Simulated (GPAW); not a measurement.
**Optical response of HfC**

Aim: the dielectric function of HfC, and the optical constants that follow from it. The cell comes from an older database entry, whose edges can differ from later determinations, mostly by under a per cent.

Method: DFT, LDA, plane-wave PAW (GPAW data sets), scalar-relativistic, RPA, optical limit, in GPAW 26.7.0.

The database entry behind the starting cell differs from later determinations by our own check (about 0.2 % long), so it need not match the best structure at ambient conditions.

## Step 1: The structure

Symmetry: Fm-3m, No. 225, cubic system. Conventional cell: a = 4.650 Å, b = 4.650 Å, c = 4.650 Å, α = 90.00°, β = 90.00°, γ = 90.00°. Hf has 6 C at 2.33 Å nearest. Nearest to C lie 6 Hf at 2.33 Å. Farther neighbours are not listed.

As a file:

```cif
data_structure
_symmetry_space_group_name_H-M 'Fm-3m'
_symmetry_Int_Tables_number 225
_cell_length_a 4.6500
_cell_length_b 4.6500
_cell_length_c 4.6500
_cell_angle_alpha 90.000
_cell_angle_beta 90.000
_cell_angle_gamma 90.000
_cell_volume 100.54
loop_
_atom_site_label
_atom_site_type_symbol
_atom_site_symmetry_multiplicity
_atom_site_Wyckoff_symbol
_atom_site_fract_x
_atom_site_fract_y
_atom_site_fract_z
_atom_site_occupancy
Hf1 Hf 4 b 0.50000 0.00000 0.00000 1
C1 C 4 a 0.00000 0.00000 0.00000 1
```

## Step 2: Ground state

The self-consistent density comes first; it also tells whether there is a gap, which decides the occupations and the need for a Drude term.

This step: DFT, LDA, plane-wave PAW (GPAW data sets), scalar-relativistic, ground state (GPAW 26.7.0).

File gs.py:

```python
from ase import Atoms
from ase.dft.bandgap import bandgap
from gpaw import GPAW, PW, FermiDirac

atoms = Atoms(['Hf', 'C'],
              cell=[[0.000000000000, 2.325000000000, 2.325000000000],
                    [2.325000000000, 0.000000000000, 2.325000000000],
                    [2.325000000000, 2.325000000000, 0.000000000000]],
              scaled_positions=[[0.500000000000, 0.500000000000, 0.500000000000],
                                [0.000000000000, 0.000000000000, 0.000000000000]],
              pbc=[True, True, True])
atoms.calc = GPAW(mode=PW(500), xc='LDA', kpts={'size': (8, 8, 8), 'gamma': True},
                  occupations=FermiDirac(0.05), maxiter=150, txt='gs.txt')
print('energy (eV)', atoms.get_potential_energy())
print('Fermi level (eV)', atoms.calc.get_fermi_level())
print('valence electrons', atoms.calc.get_number_of_electrons())
print('gap (eV)', bandgap(atoms.calc, output=None)[0])
print('direct gap (eV)', bandgap(atoms.calc, direct=True, output=None)[0])
atoms.calc.write('gs.gpw')
```

Command:

```bash
$ OMP_NUM_THREADS=1 python gs.py
```

Numbers of over 12 decimals in the logs are rounded to 6 here.

What it wrote:

```text
__  _  _
 | _ |_)|_||  |
 |__||  | ||/\| - 26.7.0

Versions:
  Python: 3.12.14
  ASE:    3.29.0
  Numpy:  2.5.5
  Scipy:  1.18.1
  Libxc:  7.0.0

Input parameters:
  mode=PW(ecut=500.0),
  kpts=MonkhorstPack(size=(8, 8, 8), gamma=True),
  maxiter=150,
  occupations=Occupations(name='fermi-dirac', width=0.05, fixmagmom=False),
  xc=XC(name='LDA')

Diagonalizing LCAO Hamiltonian
Converting LCAO to pw mode

               Hf

       C

Atoms  # Å, Bohr magnetons
|   | symbol |        x |        y |        z |    initial magnetic moments |
| 0 |     Hf | 2.325000 | 2.325000 | 2.325000 | ( 0.0000,  0.0000,  0.0000) |
| 1 |      C | 0.000000 | 0.000000 | 0.000000 | ( 0.0000,  0.0000,  0.0000) |

Unit cell  # Å
| periodic |        x |        y |        z |  lengths |    angles |
|      yes | 0.000000 | 2.325000 | 2.325000 | 3.288047 | 60.000000 |
|      yes | 2.325000 | 0.000000 | 2.325000 | 3.288047 | 60.000000 |
|      yes | 2.325000 | 2.325000 | 0.000000 | 3.288047 | 60.000000 |

Number of symmetries: 48
Symmetry operations  # r_c * U_cc + t_c -> r_c
|    | kind |            matrix            |
|  0 |  σ   |  1, 0, 0,  1, 0,-1,  1,-1, 0 |
|  1 |  C2  |  1, 0, 0,  1,-1, 0,  1, 0,-1 |
|  2 |  E   |  1, 0, 0,  0, 1, 0,  0, 0, 1 |
|  3 |  σ   |  1, 0, 0,  0, 0, 1,  0, 1, 0 |
|  4 |  C4  |  1, 0,-1,  1, 0, 0,  1,-1, 0 |
|  5 |  S6  |  1, 0,-1,  1,-1, 0,  1, 0, 0 |
|  6 |  σ   |  1, 0,-1,  0, 1,-1,  0, 0,-1 |
|  7 |  C3  |  1, 0,-1,  0, 0,-1,  0, 1,-1 |
|  8 |  S6  |  1,-1, 0,  1, 0, 0,  1, 0,-1 |
|  9 |  C4  |  1,-1, 0,  1, 0,-1,  1, 0, 0 |
| 10 |  C3  |  1,-1, 0,  0,-1, 1,  0,-1, 0 |
| 11 |  σ   |  1,-1, 0,  0,-1, 0,  0,-1, 1 |
| 12 |  σ   |  0, 1, 0,  1, 0, 0,  0, 0, 1 |
| 13 |  C4  |  0, 1, 0,  0, 1,-1, -1, 1, 0 |
| 14 |  C3  |  0, 1, 0,  0, 0, 1,  1, 0, 0 |
| 15 |  S6  |  0, 1, 0, -1, 1, 0,  0, 1,-1 |
| 16 |  C2  |  0, 1,-1,  1, 0,-1,  0, 0,-1 |
| 17 |  σ   |  0, 1,-1,  0, 1, 0, -1, 1, 0 |
| 18 |  S4  |  0, 1,-1,  0, 0,-1,  1, 0,-1 |
| 19 |  C4  |  0, 1,-1, -1, 1, 0,  0, 1, 0 |
| 20 |  C3  |  0, 0, 1,  1, 0, 0,  0, 1, 0 |
| 21 |  σ   |  0, 0, 1,  0, 1, 0,  1, 0, 0 |
| 22 |  S6  |  0, 0, 1,  0,-1, 1, -1, 0, 1 |
| 23 |  C4  |  0, 0, 1, -1, 0, 1,  0,-1, 1 |
| 24 |  S4  |  0, 0,-1,  1, 0,-1,  0, 1,-1 |
| 25 |  C3  |  0, 0,-1,  0, 1,-1,  1, 0,-1 |
| 26 |  C2  |  0, 0,-1,  0,-1, 0, -1, 0, 0 |
| 27 |  S6  |  0, 0,-1, -1, 0, 0,  0,-1, 0 |
| 28 |  S4  |  0,-1, 1,  1,-1, 0,  0,-1, 0 |
| 29 |  C4  |  0,-1, 1,  0, 0, 1, -1, 0, 1 |
| 30 |  C2  |  0,-1, 1,  0,-1, 0,  1,-1, 0 |
| 31 |  σ   |  0,-1, 1, -1, 0, 1,  0, 0, 1 |
| 32 |  C3  |  0,-1, 0,  1,-1, 0,  0,-1, 1 |
| 33 |  S6  |  0,-1, 0,  0, 0,-1, -1, 0, 0 |
| 34 |  S4  |  0,-1, 0,  0,-1, 1,  1,-1, 0 |
| 35 |  C2  |  0,-1, 0, -1, 0, 0,  0, 0,-1 |
| 36 |  C2  | -1, 1, 0,  0, 1, 0,  0, 1,-1 |
| 37 |  S6  | -1, 1, 0,  0, 1,-1,  0, 1, 0 |
| 38 |  S4  | -1, 1, 0, -1, 0, 1, -1, 0, 0 |
| 39 |  C3  | -1, 1, 0, -1, 0, 0, -1, 0, 1 |
| 40 |  S6  | -1, 0, 1,  0, 0, 1,  0,-1, 1 |
| 41 |  C2  | -1, 0, 1,  0,-1, 1,  0, 0, 1 |
| 42 |  C3  | -1, 0, 1, -1, 1, 0, -1, 0, 0 |
| 43 |  S4  | -1, 0, 1, -1, 0, 0, -1, 1, 0 |
| 44 |  C2  | -1, 0, 0,  0, 0,-1,  0,-1, 0 |
| 45 |  i   | -1, 0, 0,  0,-1, 0,  0, 0,-1 |
| 46 |  σ   | -1, 0, 0, -1, 1, 0, -1, 0, 1 |
| 47 |  C2  | -1, 0, 0, -1, 0, 1, -1, 1, 0 |

BZ-sampling:
  Number of BZ points: 512
  Number of IBZ points: 29

  Monkhorst-Pack size: [8, 8, 8]
  Monkhorst-Pack shift: [0.0625, 0.0625, 0.0625]

K-points  # in reciprocal-cell coordinates
|     |                                coordinates |     weight |
|   0 | (  0.00000000,   0.00000000,   0.00000000) | 0.00195312 |
|   1 | (  0.12500000,   0.12500000,   0.00000000) | 0.01171875 |
|   2 | (  0.12500000,   0.12500000,   0.12500000) | 0.01562500 |
|   3 | (  0.25000000,   0.12500000,   0.12500000) | 0.02343750 |
|   4 | (  0.25000000,   0.25000000,   0.00000000) | 0.01171875 |
|   5 | (  0.25000000,   0.25000000,   0.12500000) | 0.04687500 |
|   6 | (  0.25000000,   0.25000000,   0.25000000) | 0.01562500 |
|   7 | (  0.37500000,   0.25000000,  -0.37500000) | 0.04687500 |
|   8 | (  0.37500000,   0.25000000,   0.12500000) | 0.04687500 |
|   9 | (  0.37500000,   0.25000000,   0.25000000) | 0.04687500 |
| ... |                                            |            |
|  28 | (  0.50000000,   0.50000000,   0.50000000) | 0.00781250 |

Plane wave coefficients: 652
Cutoff: 500.0 eV

Spin-components: 1 (collinear spins)
Bands:           14
Projectors:      11
Spin-degeneracy: 2
Datatype:        complex128

Parallelization:
  kpt:    1
  domain: 1
  band:   1

Density:
  Valence electrons: 16.0
  Components: 1
  Grid points: [18 18 18]
  Charge: 0.0  # |e|

Potential:
  Grid points: [18 18 18]

species:
  Hf:
    name:    Hafnium
    id:
    Z:       72.0
    valence: 12
    core:    60
    charge:  0.0  # [|e|]
    compensation charges:
      type: gauss
      rc: 0.41  # [Å]
      lmax: 2
    cutoffs:
      filter: 2.36  # [Å]
      core: 4.02  # [Å]
    projectors
    | kind |    occ | energy [eV] | rcut [Å] |
    |   5s |  2.000 |     -66.988 |    1.397 |
    |   6s |  2.000 |      -5.250 |    1.397 |
    |   5p |  6.000 |     -35.740 |    1.307 |
    |   6p |  0.000 |      -1.470 |    1.307 |
    |   5d |  2.000 |      -2.880 |    1.334 |
    |    d |        |      24.331 |    1.334 |

    Using partial waves for Hf as LCAO basis

  C:
    name:    Carbon
    id:
    Z:       6.0
    valence: 4
    core:    2
    charge:  0.0  # [|e|]
    compensation charges:
      type: gauss
      rc: 0.20  # [Å]
      lmax: 2
    cutoffs:
      filter: 1.14  # [Å]
      core: 1.14  # [Å]
    projectors
    | kind |    occ | energy [eV] | rcut [Å] |
    |   2s |  2.000 |     -13.639 |    0.635 |
    |   2p |  2.000 |      -5.414 |    0.635 |
    |    s |        |      13.573 |    0.635 |
    |    p |        |      21.797 |    0.635 |
    |    d |        |       0.000 |    0.635 |

    Using partial waves for C as LCAO basis

Reference energy: -410660.131026  # eV

eigensolver:
  PPCG
  Converge bands: occupied
  niter=2

density mixing:
  MSR1-Mixer
  Pratt-step length: 0.05
  Maximum mixing coefficient: 0.75
  Old densities: 10
  SVD Regularization: 0.005
  Good broyden scale: 1.0
  Trust region scale: 1.0
  Backstep threshold: 4.0
  History deletion threshold: 6.0
  Fourier metric: weight=20.0, sigma=0.015

occupation numbers:
  Fermi-Dirac:
    width: 0.0500  # eV

poisson solver:
  ecut: 4000.0  # eV

xc functional:
  name: None

convergence criteria:
- Maximum [total energy] change in last 3 cyles: 0.0005 eV / valence electron
- Maximum integral of absolute [dens]ity change: 0.0001 electrons / valence electron
- Maximum integral of absolute [eigenst]ate change: 4e-08 eV^2 / valence electron
maximum number of iterations: 150

SCF iterations
|iter     |      energy | eigst |  dens |
|iter:   1||  -22.351026 | -0.21 |       |
|iter:   2||  -21.750881 | -2.05 | -0.80 |
|iter:   3||  -20.438045 | -1.08 | -0.88 |
|iter:   4||  -20.445263 | -3.03 | -1.59 |
|iter:   5||  -20.451757 | -3.21 | -1.82 |
|iter:   6||  -20.451737c| -5.04 | -3.07 |
|iter:   7||  -20.451738c| -6.22 | -3.59 |
|iter:   8||  -20.451738c| -7.74c| -4.19c|

Converged in 8 steps
SCF loop duration: 4.196 s (0.524 s/step)
Energy contributions relative to reference atoms: (reference = -410660.131026)

Energy contributions:
  Kinetic:          16.020451
  Coulomb:         -17.025454
  Zero:             -0.429971
  External:          0.000000
  Xc:              -19.015423
  Entropy:          -0.002683
  Spinorbit:         0.000000
  ----------------------------
  Free energy:     -20.453080
  Extrapolated:    -20.451738

dipole moment: (-9.232207, -9.232207, -9.232207)  # |e|*Ang

Fermi level: 10.582
Eigenvalues  # (at kpt = [0.000, 0.000, 0.000])
| band index |      eig [eV] | occ [0-2] |
|          0 |       -50.268 |     2.000 |
|          1 |       -18.926 |     2.000 |
|          2 |       -18.926 |     2.000 |
|          3 |       -18.926 |     2.000 |
|          4 |        -1.505 |     2.000 |
|          5 |        11.691 |     0.000 |
|          6 |        11.691 |     0.000 |
|          7 |        11.691 |     0.000 |
|          8 |        11.944 |     0.000 |
|          9 |        11.944 |     0.000 |
|         10 |        11.944 |     0.000 |
|         11 |        13.961 |     0.000 |
|         12 |        13.961 |     0.000 |
|         13 |        17.591 |     0.000 |

No gap
No difference between direct/indirect transitions

--- standard output ---
energy (eV) -20.451738
Fermi level (eV) 10.582047
valence electrons 16.0
gap (eV) 0.0
direct gap (eV) 0.0
```

Elapsed: 5.9 s, on 1 thread of Arm Neoverse V2, shared host; peak memory 0.13 GiB.

This step gave:

```
energy       : -20.45 eV
Fermi energy : 10.58 eV
electrons    : 16
```

There are states at the Fermi level within the smearing, so the occupations stay smeared and the carriers get a Drude term.

## Step 3: Bands for the response

The response needs many more empty bands than the density does.

This step: DFT, LDA, plane-wave PAW (GPAW data sets), scalar-relativistic, bands at fixed density (GPAW 26.7.0).

File nscf.py:

```python
from ase.dft.bandgap import bandgap
from gpaw import GPAW, FermiDirac

calc = GPAW('gs.gpw').fixed_density(kpts={'size': (13, 13, 13), 'gamma': True}, nbands=35, convergence={'bands': 29},
                                    occupations=FermiDirac(0.05), txt='nscf.txt')
print('gap (eV)', bandgap(calc, output=None)[0])
print('direct gap (eV)', bandgap(calc, direct=True, output=None)[0])
print('top band over the Fermi level (eV)', min(calc.get_eigenvalues(kpt=k)[28] for k in range(len(calc.get_ibz_k_points()))) - calc.get_fermi_level())
calc.write('full.gpw', mode='all')
```

Command:

```bash
$ OMP_NUM_THREADS=1 python nscf.py
```

What it wrote:

```text
Diagonalizing LCAO Hamiltonian
Converting LCAO to pw mode
convergence criteria:
- Maximum integral of absolute [eigenst]ate change: 4e-08 eV^2 / valence electron
maximum number of iterations: 150

SCF iterations
|iter     |      energy | eigst |  dens |
|iter:   1||             | +3.24 |       |
|iter:   2||             | +1.31 |       |
|iter:   3||             | -0.31 |       |
|iter:   4||             | -1.77 |       |
|iter:   5||             | -3.41 |       |
|iter:   6||             | -4.91 |       |
|iter:   7||             | -6.35 |       |
|iter:   8||             | -7.21 |       |
|iter:   9||             | -7.89c|       |
SCF steps: 9
  __  _  _
 | _ |_)|_||  |
 |__||  | ||/\| - 26.7.0

Versions:
  Python: 3.12.14
  ASE:    3.29.0
  Numpy:  2.5.5
  Scipy:  1.18.1
  Libxc:  7.0.0

Input parameters:
  mode=PW(ecut=500.0),
  convergence={'bands': 29},
  gpts=array([18, 18, 18]),
  kpts=MonkhorstPack(size=(13, 13, 13), gamma=True),
  maxiter=150,
  nbands=35,
  occupations=Occupations(name='fermi-dirac', width=0.05, fixmagmom=False),
  parallel={},
  xc=XC(name='LDA')

--- standard output ---
gap (eV) 0.0
direct gap (eV) 0.0
top band over the Fermi level (eV) 37.114106
```

It took 32 s on 1 thread; peak memory 0.18 GiB.

[end of part 1 of 2]

[Machine, clock and banner lines and Python warnings are left out of the logs.]

[Logs are printed without paths, hosts, clocks, repeated set-up lines and the standing remarks that a program may print on its own settings, such as how far it seeks lower states.]

[Hosts, paths, dates, database ids (printed as entryN), source tags and the programs' standing remarks are cut or masked in the printed files.]
